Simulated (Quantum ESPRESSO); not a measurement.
# LiCl: vibrational entropy S against temperature, fitted and tested on a withheld row

The database entry behind the starting cell differs from later determinations by our own check (0.1 to 0.3 % short, probably kX units), so it need not match the best structure at ambient conditions.

System: LiCl, 1 Li and 1 Cl in the cell, space group Fm-3m. Cell as run: a = 3.510, b = 3.510, c = 3.510 Å, angles 60.0, 60.0, 60.0°, 2 atoms. From the study “LiCl (Fm-3m): phonons by linear response”.

Method: DFT LDA, scalar-relativistic, plane waves, PseudoDojo norm-conserving pseudopotentials (Quantum ESPRESSO 7.5). Settings shared by all rows: cutoff 81 Ry, 8×8×8 k-mesh, fixed occupations, 4×4×4 q-mesh, acoustic sum rule “simple”, DOS mesh 16×16×16. These are harmonic frequencies at zero temperature: anharmonic shifts and linewidths and thermal expansion are left out.

Harmonic thermodynamic functions per atom, summed over the density of states scaled to three modes an atom; melting is ignored.

Results; the value marked ? is withheld:

```
temperature (K)  vibrational entropy S (J/mol-atom/K)
              0                                  0.00
             50                                  1.42
            100                                  7.07
            200                                 18.82
            300                                 27.60
            400                                 34.28
            500                                 39.61
            600                                 44.03
            700                                     ?
            800                                 51.08
            900                                 53.98
           1000                                 56.58
```

Q: What vibrational entropy S should the row at temperature = 700 K hold? Fit a suitable law to the other rows.

**Law.** At high temperature the harmonic entropy is S = 3R [ln(T/θ₀) + 1] + b/T², with kθ₀ the geometric mean of ħω, so S − 3R ln T is a straight line in 1/T² (3R = 24.943 J/(mol K), T in K). Only rows from 300 K up are used. In symbols, S − 3R ln T = c0 + c1 (10⁴/T²), with vibrational entropy S in J/mol-atom/K.

**Fit.** Least squares on 7 rows: the means are 0.0399084 for 10⁴/T² and -115.407 for S − 3R ln T; the sums about the means are Sxx = 0.00797109 and Sxy = 0.0827238. So c1 = Sxy/Sxx = 10.378 and c0 = -115.407 − c1 × 0.0399084 = -115.821.

```
temperature (K)    10⁴/T²  S − 3R ln T  computed     fit  computed − fit
            300   0.11111    -114.6717     27.60  27.604          -0.004
            400    0.0625    -115.1675     34.28  34.275           0.005
            500      0.04    -115.4035     39.61  39.608           0.002
            600  0.027778    -115.5312     44.03  44.028           0.002
            800  0.015625    -115.6569     51.08  51.078           0.002
            900  0.012346    -115.6949     53.98  53.982          -0.002
           1000      0.01    -115.7229     56.58  56.586          -0.006
```

The intercept is 3R (1 − ln θ₀), so θ₀ = exp(1 − c0/3R) = 282 K, or 196 cm⁻¹.

**Prediction.** At temperature = 700 K, 10⁴/T² = 0.020408, the fit gives S − 3R ln T = -115.6092, so the law predicts 47.797 J/mol-atom/K. The computed value is 47.80 J/mol-atom/K, within one unit of its last digit of the prediction. The row lies between fitted rows, so this is an interpolation.

Wall times in the study that this comes from, which may hold more runs than are used here (LDA, LiCl, 2 atoms, k-mesh 8×8×8, cutoff 81 Ry), on shared hosts:

| program | run | q-mesh | hardware | wall time |
| --- | --- | --- | --- | --- |
| Quantum ESPRESSO's pw.x | SCF | – | 4 MPI ranks of Arm Neoverse V2 | 2.9 s |
| Quantum ESPRESSO's ph.x | phonons by linear response | 4×4×4 | 4 MPI ranks of Arm Neoverse V2 | 13 min |
| Quantum ESPRESSO's matdyn.x | phonon density of states | 4×4×4 | 1 thread of Arm Neoverse V2 | 3.7 s |

Each time is that of one step. Some steps read the files of earlier runs, which need not all be listed here.

[Host names and launcher messages were left out of these logs when they were recorded.]

[Logs are printed without paths, hosts, clocks, repeated set-up lines and the standing remarks that a program may print on its own settings, such as how far it seeks lower states.]

[Hosts, paths, dates, database ids (printed as entryN), source tags and the programs' standing remarks are cut or masked in the printed files.]
